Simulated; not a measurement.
## ZrO2 (Cubic zirconia, Fm-3m): zone-centre modes under pressure

Wanted: Grüneisen parameters and pressure coefficients of the modes of ZrO2 (Cubic zirconia, Fm-3m).

Calculated with an electronic-structure code; DFT PBE, scalar-relativistic, plane waves, PAW; PAW set soft_1.

The database entry behind the starting cell differs from later determinations by our own check (about 0.5 % short), so it need not match the best structure at ambient conditions.

## 1. Set-up

Symmetry: Fm-3m, No. 225, cubic system. Conventional cell: a = 5.070 Å, b = 5.070 Å, c = 5.070 Å, α = 90.00°, β = 90.00°, γ = 90.00°. Nearest to O lie 4 Zr at 2.20 Å. Nearest to Zr lie 8 O at 2.20 Å. Farther neighbours and most contacts between anions are not listed.

## 2. Relaxation

Harmonic phonons are second derivatives at a point where the forces vanish, and they are wanted at zero stress, so atoms and cell are relaxed first.

input.yaml

```yaml
crystal:
  lattice:
    - [0.0, 2.535, 2.535]
    - [2.535, 0.0, 2.535]
    - [2.535, 2.535, 0.0]
  atoms:
    - { symbol: O, position: [0.25, 0.25, 0.25] }
    - { symbol: O, position: [0.75, 0.75, 0.75] }
    - { symbol: Zr, position: [0.0, 0.0, 0.0] }
kpoints:
  mp_grid: { grid: [8, 8, 8] }
hamiltonian:
  xc: pbe
  pseudopotentials: { kind: paw, paw: { folder: soft_1 } }
scf:
  occupations: { method: gaussian, width: 0.02 }
output:
  forces: true
  stress: true
  eigenvalues: true
relax:
  adjacent_minimum: "off"
  f_tol: 0.005
  max_steps: 80
  cell: { stress_tol: 0.05 }
```

Command:

```bash
dft run input.yaml --threads 4 --pin off --max-ram 10240MiB --backend cpu --events-out ev --progress --plain --runs-dir out
```

Numbers of over 12 decimals in the logs are rounded to 6 here.

The log of the run:

```text
Engine: dft, x86_64-unknown-linux-gnu
Pseudopotentials: kind: paw
Pseudopotential: O, paw, valence charge 6, recommended cutoff 420 eV (normal), soft_1/O.paw
Pseudopotential: Zr, paw, valence charge 12, recommended cutoff 420 eV (normal), soft_1/Zr.paw
Functional definition: PBE
  parameter kappa = 0.804
  parameter beta = 0.066725
  exchange = pbe_x(kappa = kappa, mu = beta*pi^2/3)
  correlation = pbe_c(beta = beta)
Crystal: 3 atoms, lattice volume = 32.581 Å³
Basis set: ecut = 420 eV, 609 PW (Γ), exchange–correlation on 48×48×48 points (8 copies of the dense FFT grid, shifted against one another)
Bands: 16, of which v1, the nominal top of the filled ones, is band 12 counted from 1 (11 counted from 0)
Symmetry: 48 space group operations
Space group: Fm-3m (ITA 225), of the structure as read, at distance tolerance 3.2e-5 Å
k-points: 29 of 512
Non-local potential: O, projectors of the file, l = 0: 2, l = 1: 2, l = 2: 1
Non-local potential: Zr, projectors of the file, l = 0: 3, l = 1: 2, l = 2: 2, l = 3: 1
PAW form: soft (Blöchl's): semilocal exchange-correlation on the pseudo side does not see the compensation charge
PAW one-centre angular grid: O, 110 points (default); XC on 64 Gauss nodes
PAW one-centre angular grid: Zr, 590 points (default); XC on 64 Gauss nodes
Initial density: superposition of atomic densities (chi_scale 0.1, normalization cell, long waves kept (reshape's long-wave potential 0.00 eV rms))
Initial wavefunctions: pseudopotential atomic-orbital guess
Functional: x = pbe(κ = 0.804, μ = 0.219515), c = pbe(β = 0.066725)
SCF iter   1: F=—  HF=-5323.938005 eV  |F-HF|=—  |Δ(HF+E_count)|=         —  Δρ=6.08e-2  dr2=1.19e0  ethr=3.10e-3  ⟨swp⟩=6.0  Hψ=2246  notcnv=0
preconditioner: auto → none  [insulator: Δε(μ)=3.872 eV  Ē_g=17.547 eV  σ=0.020 eV  W_gap=1.00  n_scr=14 (ndim 8)  ℏωp=30.5 eV  f_vac=0.000  D(μ)=0.00/eV (n_scr^D=0)  ε∞_Penn≈4.0]
SCF iter   2: F=—  HF=-5323.796575 eV  |F-HF|=—  |Δ(HF+E_count)|=   1.41e-1  Δρ=2.56e-2  dr2=1.33e-1  ethr=3.10e-3  ⟨swp⟩=2.9  Hψ=1038  notcnv=0
SCF iter   3: F=—  HF=-5323.832483 eV  |F-HF|=—  |Δ(HF+E_count)|=   3.59e-2  Δρ=6.39e-3  dr2=1.22e-2  ethr=5.56e-4  ⟨swp⟩=2.0  Hψ=580  notcnv=0
SCF iter   4: F=—  HF=-5323.835795 eV  |F-HF|=—  |Δ(HF+E_count)|=   3.31e-3  Δρ=5.37e-4  dr2=4.13e-5  ethr=5.10e-5  ⟨swp⟩=2.1  Hψ=737  notcnv=0
SCF iter   5: F=—  HF=-5323.835753 eV  |F-HF|=—  |Δ(HF+E_count)|=   4.17e-5  Δρ=1.28e-4  dr2=1.40e-6  ethr=1.72e-7  ⟨swp⟩=2.2  Hψ=776  notcnv=0
SCF iter   6: F=-5323.835756 eV  HF=-5323.835756 eV  |F-HF|=7.19e-9  |Δ(HF+E_count)|=   2.23e-6  Δρ=9.34e-6  dr2=1.79e-8  ethr=4.17e-10  ⟨swp⟩=6.3  Hψ=2240  notcnv=0
SCF 1 converged in 6 iterations: F = -5323.835756 eV  dr2 = 1.79e-8
  greatest PAW one-centre occupation: 0.997 electrons in one spin orbital (limit 2), on the Zr atom at site 2 (counted from 0), in its partial waves of l = 0
relax step   1: F+E_penalty+E_count = -5323.83575558 eV  Δ(F+E_penalty+E_count) = +0.000e0 eV  max|allowed force component| = 3.084e-18 eV/Å  Δτ_max = 0.0000 Å  P = +6.753 GPa  Ω = 32.581 Å³  (6 SCF iters, dr2 threshold 1.00e-7 eV, accepted)
Crystal: 3 atoms, lattice volume = 33.588 Å³
Basis set: ecut = 420 eV, 645 PW (Γ), exchange–correlation on 48×48×48 points (8 copies of the dense FFT grid, shifted against one another)
Initial density: handed on by an earlier stage of this run
Initial wavefunctions: those handed on with the density
iter 1 solved again at ethr=3.16e-5 eV; its pass at ethr=3.10e-3 eV (dr2=7.58e-3 eV) is discarded
SCF iter   1: F=—  HF=-5323.852357 eV  |F-HF|=—  |Δ(HF+E_count)|=         —  Δρ=5.28e-3  dr2=7.45e-3  ethr=3.16e-5  ⟨swp⟩=1.0  Hψ=2984  notcnv=0
preconditioner: auto → none  [insulator: Δε(μ)=3.267 eV  Ē_g=17.103 eV  σ=0.020 eV  W_gap=1.00  n_scr=14 (ndim 8)  ℏωp=30.1 eV  f_vac=0.031  D(μ)=0.00/eV (n_scr^D=0)  ε∞_Penn≈4.1]
SCF iter   2: F=—  HF=-5323.851318 eV  |F-HF|=—  |Δ(HF+E_count)|=   1.04e-3  Δρ=3.11e-3  dr2=2.89e-3  ethr=3.10e-5  ⟨swp⟩=2.0  Hψ=813  notcnv=0
SCF iter   3: F=—  HF=-5323.850661 eV  |F-HF|=—  |Δ(HF+E_count)|=   6.57e-4  Δρ=7.97e-4  dr2=2.13e-4  ethr=1.20e-5  ⟨swp⟩=2.0  Hψ=759  notcnv=0
SCF iter   4: F=—  HF=-5323.850574 eV  |F-HF|=—  |Δ(HF+E_count)|=   8.77e-5  Δρ=2.19e-4  dr2=1.44e-5  ethr=8.89e-7  ⟨swp⟩=2.0  Hψ=635  notcnv=0
SCF iter   5: F=-5323.850584 eV  HF=-5323.850583 eV  |F-HF|=1.71e-7  |Δ(HF+E_count)|=   9.83e-6  Δρ=2.53e-5  dr2=1.39e-7  ethr=1.25e-9  ⟨swp⟩=4.3  Hψ=2221  notcnv=0
SCF 2 converged in 5 iterations: F = -5323.850584 eV  dr2 = 1.39e-7
relax step   2: F+E_penalty+E_count = -5323.85058355 eV  Δ(F+E_penalty+E_count) = -1.483e-2 eV  max|allowed force component| = 6.168e-18 eV/Å  Δτ_max = 0.0000 Å  P = -0.983 GPa  Ω = 33.588 Å³  energy of the carried Pulay correction = -2.710e-3 eV  (5 SCF iters, dr2 threshold 3.00e-7 eV, accepted)
Crystal: 3 atoms, lattice volume = 33.457 Å³
iter 1 solved again at ethr=5.85e-7 eV; its pass at ethr=3.10e-3 eV (dr2=1.40e-4 eV) is discarded
SCF iter   1: F=—  HF=-5323.851482 eV  |F-HF|=—  |Δ(HF+E_count)|=         —  Δρ=6.68e-4  dr2=1.16e-4  ethr=5.85e-7  ⟨swp⟩=2.1  Hψ=2693  notcnv=0
preconditioner: auto → none  [insulator: Δε(μ)=3.328 eV  Ē_g=17.148 eV  σ=0.020 eV  W_gap=1.00  n_scr=14 (ndim 8)  ℏωp=30.1 eV  f_vac=0.027  D(μ)=0.00/eV (n_scr^D=0)  ε∞_Penn≈4.1]
SCF iter   2: F=—  HF=-5323.851362 eV  |F-HF|=—  |Δ(HF+E_count)|=   1.19e-4  Δρ=3.93e-4  dr2=4.67e-5  ethr=4.82e-7  ⟨swp⟩=2.0  Hψ=696  notcnv=0
SCF iter   3: F=—  HF=-5323.851351 eV  |F-HF|=—  |Δ(HF+E_count)|=   1.10e-5  Δρ=9.51e-5  dr2=2.94e-6  ethr=1.95e-7  ⟨swp⟩=2.0  Hψ=642  notcnv=0
SCF iter   4: F=-5323.851351 eV  HF=-5323.851351 eV  |F-HF|=6.88e-8  |Δ(HF+E_count)|=   4.77e-8  Δρ=2.46e-5  dr2=1.74e-7  ethr=1.25e-9  ⟨swp⟩=3.0  Hψ=1847  notcnv=0
SCF 3 converged in 4 iterations: F = -5323.851351 eV  dr2 = 1.74e-7
relax step   3: F+E_penalty+E_count = -5323.85135115 eV  Δ(F+E_penalty+E_count) = -7.676e-4 eV  max|allowed force component| = 9.252e-18 eV/Å  Δτ_max = 0.0000 Å  P = -0.037 GPa  Ω = 33.457 Å³  energy of the carried Pulay correction = -2.361e-3 eV  (4 SCF iters, dr2 threshold 3.00e-7 eV, accepted)
[...]
relax step   4: F+E_penalty+E_count = -5323.85421630 eV  Δ(F+E_penalty+E_count) = -2.865e-3 eV  max|allowed force component| = 1.156e-17 eV/Å  Δτ_max = 0.0000 Å  P = +0.120 GPa  Ω = 33.457 Å³  stress off target by 1.20e-1 GPa  SCF on the basis re-selected at this cell (its energy is not comparable with the rows above)  (6 SCF iters)
[...]
relax step   5: F+E_penalty+E_count = -5323.85417883 eV  Δ(F+E_penalty+E_count) = +3.747e-5 eV  max|allowed force component| = 1.079e-17 eV/Å  Δτ_max = 0.0000 Å  P = +0.002 GPa  Ω = 33.474 Å³  energy of the carried Pulay correction = -4.379e-5 eV  (4 SCF iters, dr2 threshold 3.61e-8 eV, accepted)
iter 1 solved again at ethr=2.87e-8 eV; its pass at ethr=3.10e-3 eV (dr2=6.88e-6 eV) is discarded
SCF iter   1: F=—  HF=-5323.854235 eV  |F-HF|=—  |Δ(HF+E_count)|=         —  Δρ=1.24e-5  dr2=1.53e-8  ethr=2.87e-8  ⟨swp⟩=3.4  Hψ=3838  notcnv=0
preconditioner: auto → none  [insulator: Δε(μ)=3.320 eV  Ē_g=17.143 eV  σ=0.020 eV  W_gap=1.00  n_scr=14 (ndim 8)  ℏωp=30.1 eV  f_vac=0.025  D(μ)=0.00/eV (n_scr^D=0)  ε∞_Penn≈4.1]
SCF iter   2: F=—  HF=-5323.854336 eV  |F-HF|=—  |Δ(HF+E_count)|=   1.01e-4  Δρ=9.73e-6  dr2=1.48e-8  ethr=6.38e-11  ⟨swp⟩=3.2  Hψ=993  notcnv=0
SCF iter   3: F=—  HF=-5323.854336 eV  |F-HF|=—  |Δ(HF+E_count)|=  9.57e-10  Δρ=4.23e-6  dr2=1.87e-9  ethr=6.17e-11  ⟨swp⟩=2.0  Hψ=656  notcnv=0
SCF iter   4: F=—  HF=-5323.854336 eV  |F-HF|=—  |Δ(HF+E_count)|=   1.96e-9  Δρ=1.69e-6  dr2=6.18e-10  ethr=7.80e-12  ⟨swp⟩=2.0  Hψ=685  notcnv=0
SCF iter   5: F=—  HF=-5323.854336 eV  |F-HF|=—  |Δ(HF+E_count)|=  1.26e-10  Δρ=3.86e-7  dr2=4.29e-11  ethr=2.57e-12  ⟨swp⟩=2.5  Hψ=661  notcnv=0
SCF iter   6: F=-5323.854336 eV  HF=-5323.854336 eV  |F-HF|=0.00e0  |Δ(HF+E_count)|=  9.09e-13  Δρ=7.81e-8  dr2=1.50e-12  ethr=1.00e-12  ⟨swp⟩=5.8  Hψ=1872  notcnv=0
SCF 6 converged in 6 iterations: F = -5323.854336 eV  dr2 = 1.50e-12
relax step   6: F+E_penalty+E_count = -5323.85433621 eV  Δ(F+E_penalty+E_count) = -1.574e-4 eV  max|allowed force component| = 7.324e-18 eV/Å  Δτ_max = 0.0000 Å  P = +0.004 GPa  Ω = 33.474 Å³  stress off target by 3.98e-3 GPa  SCF on the basis re-selected at this cell (its energy is not comparable with the rows above)  (6 SCF iters)
basis re-selected at this cell: Δ(F+E_penalty+E_count) = -1.574e-4 eV, ΔP = +0.002 GPa vs the last step (what re-selecting the basis moved, of the pressure what is left beyond the Pulay correction that the steps carried, after the strain that the cell walked since its last selection, with what the two solves' SCF thresholds leave and, on support functions, any second-order correction that the steps lacked; it is no m [...]
SCF converged after 6 iterations
Free energy (F): -5323.854336 eV
Harris-Foulkes:  -5323.854336 eV  (|F-HF|=0.00e0)
Internal energy: -5323.854336 eV  (E = F + TS)
E sigma→0 (E₀):  -5323.854336 eV
Fermi energy:    13.516341 eV
--- Per-component energies (eV) ---
  E_band       = -67.859850
  E_kinetic    = 654.971257
  E_local      = -1123.667723  (includes V_loc(G=0)·N_el)
  E_nonlocal   = 175.906564
  E_hartree    = 386.607048
  E_xc         = -300.066329
  E_vxc        = -368.386237  (∫ρ·V_xc dr)
  E_paw        = -3288.409581  (= ΣΔE_a)
  E_vpaw       = -179.899365  (= ΣTr[D̂ρ^β])
  E_aug_tail   = 0.001541  (compensation charges beyond the density's cutoff)
  E_ewald      = -1829.197113
  E_smearing   = -0.000000  (= −TS)
  E_closure    = 0.000000  (closes the sum)
  Σ components = -5323.854336   (vs F -5323.854336, Δ=0.00e0)
--- Forces (eV/Å), atoms counted from 1 ---
  atom   1  O     -0.00000000     0.00000000    -0.00000000
  atom   2  O      0.00000000     0.00000000     0.00000000
  atom   3  Zr    -0.00000000     0.00000000     0.00000000
  max |Σ_I F_I| component: 4.63e-18 eV/Å
--- Stress (GPa, compression-positive) ---
        0.003982      -0.000000      -0.000000
       -0.000000       0.003982      -0.000000
       -0.000000      -0.000000       0.003982
  P = ⅓ Tr σ = 0.0040 GPa (0.040 kbar)
--- Band table (eV; the first three rows and the last of 29) ---
  k-point 0: bands = [... 8 lower, 6.7125, 11.3288, 11.3288, 11.3288, 15.1764, 15.1764, 18.3202, 21.0377]
  k-point 1: bands = [... 8 lower, 7.1193, 10.9620, 11.0564, 11.0564, 15.4514, 15.4514, 18.7897, 20.5389]
  k-point 2: bands = [... 8 lower, 8.0823, 10.2314, 10.5745, 10.5745, 15.8469, 15.8469, 18.5717, 20.4058]
  k-point 28: bands = [... 8 lower, 9.5041, 9.5041, 10.4952, 11.6588, 16.2335, 16.3612, 18.0138, 18.0138]
--- Relaxed structure (4 steps of the walk, 4 accepted, 2 SCFs on fresh bases) ---
  F+E_penalty+E_count = -5323.85433621 eV   max|allowed force component| = 7.324e-18 eV/Å   (the final SCF, on the basis selected at the relaxed cell)
  cell:  # Å, volume = 33.4736 Å³
    - [0, 2.557942, 2.557942]
    - [2.557942, 0, 2.557942]
    - [2.557942, 2.557942, 0]
  atoms:
    - { symbol: O, position: [0.250000, 0.250000, 0.250000] }
    - { symbol: O, position: [0.75, 0.75, 0.75] }
    - { symbol: Zr, position: [0, 0, 0] }
```

The job ended after 1.8 s (4 threads of INTEL XEON PLATINUM 8581C at 2.30GHz (Emerald Rapids), shared host; peak memory 0.37 GiB).

Relaxation path:

| step | energy less that of the first step (eV) | largest force component (eV/Å) | pressure (GPa) | volume (Å³) |
| --- | --- | --- | --- | --- |
| 1 | 0.0000 | 0.0000 | 6.75 | 32.58 |
| 2 | -0.0148 | 0.0000 | -0.98 | 33.59 |
| 3 | -0.0156 | 0.0000 | -0.04 | 33.46 |
| 4* | -0.0185 | 0.0000 | 0.12 | 33.46 |
| 5 | -0.0184 | 0.0000 | 0.00 | 33.47 |
| 6* | -0.0186 | 0.0000 | 0.00 | 33.47 |

Relaxation steps marked * repeat the geometry before them on a plane-wave basis chosen anew for their cell, so energy and pressure can jump there.

Forces are held to the 48 operations that the run works with; a distortion that breaks them can't arise in this run.

| conventional cell, symmetrised | before | after | change |
| --- | --- | --- | --- |
| a (Å) | 5.070 | 5.116 | +0.9 % |
| b (Å) | 5.070 | 5.116 | +0.9 % |
| c (Å) | 5.070 | 5.116 | +0.9 % |
| volume (Å³/atom) | 10.86 | 11.16 | +2.7 % |

The relaxed structure:

```xyz
3
Lattice="0.0000 2.5579 2.5579 2.5579 0.0000 2.5579 2.5579 2.5579 0.0000" Properties=species:S:1:pos:R:3 pbc="T T T"
O     1.2790    1.2790    1.2790
O     3.8369    3.8369    3.8369
Zr    0.0000    0.0000    0.0000
```

Numbers from this step:

| Item | Value |
| --- | --- |
| pressure | 0.003982 GPa |
| gap on the k-mesh | 3.320 eV |
| volume per atom | 11.16 Å³ |

In this step the volume went from 10.86 to 11.16 Å³/atom.

## 3. Tight relaxation

Phonons need small forces and stress, so the relaxation is finished with tight tolerances on 8×8×8 k points.

input.yaml, the sections that differ from step 2:

```yaml
crystal:
  lattice:
    - [0.0, 2.5579416756, 2.5579416756]
    - [2.5579416756, 0.0, 2.5579416756]
    - [2.5579416756, 2.5579416756, 0.0]
  atoms:
    - { symbol: O, position: [0.25, 0.25, 0.25] }
    - { symbol: O, position: [0.75, 0.75, 0.75] }
    - { symbol: Zr, position: [0.0, 0.0, 0.0] }
scf:
  occupations: { method: fixed }
relax:
  adjacent_minimum: "off"
  f_tol: 0.001
  max_steps: 60
  cell: { stress_tol: 0.01 }
# kpoints, hamiltonian, output: as in step 2
```

The log of the run:

```text
[...]
Crystal: 3 atoms, lattice volume = 33.474 Å³
Basis set: ecut = 420 eV, 645 PW (Γ), exchange–correlation on 50×50×50 points (8 copies of the dense FFT grid, shifted against one another)
Bands: 16, of which v1, the nominal top of the filled ones, is band 12 counted from 1 (11 counted from 0)
Symmetry: 48 space group operations
[...]
k-points: 29 of 512
[...]
--- Relaxed structure (1 steps of the walk, 1 accepted, 1 SCFs on fresh bases) ---
[...]
cell:  # Å, volume = 33.4736 Å³
    - [0.0, 2.5579416756, 2.5579416756]
    - [2.5579416756, 0.0, 2.5579416756]
    - [2.5579416756, 2.5579416756, 0.0]
  atoms:
    - { symbol: O, position: [0.25, 0.25, 0.25] }
    - { symbol: O, position: [0.75, 0.75, 0.75] }
    - { symbol: Zr, position: [0.0, 0.0, 0.0] }
[key lines of the parts left out:]
SCF converged after 7 iterations
Free energy (F): -5323.854336 eV
Fermi energy:    11.856216 eV
P = ⅓ Tr σ = 0.0040 GPa (0.040 kbar)
```

Run time: 1.3 s. Hardware: 4 threads; peak memory 0.36 GiB; 3.1 s of CPU time.

Little changed from the start: no atom moved by 0.005 Å and no cell edge by 0.1 %.

Numbers from this step:

| Item | Value |
| --- | --- |
| pressure | 0.003980 GPa |

The forces vanish by symmetry and the pressure is 0.004 GPa, within the tolerances set. The cell now holds 11.16 Å³/atom.

[end of part 1 of 3]

[Logs are printed without paths, hosts, clocks, repeated set-up lines and the standing remarks that a program may print on its own settings, such as how far it seeks lower states.]

[Hosts, paths, dates, database ids (printed as entryN), source tags and the programs' standing remarks are cut or masked in the printed files.]
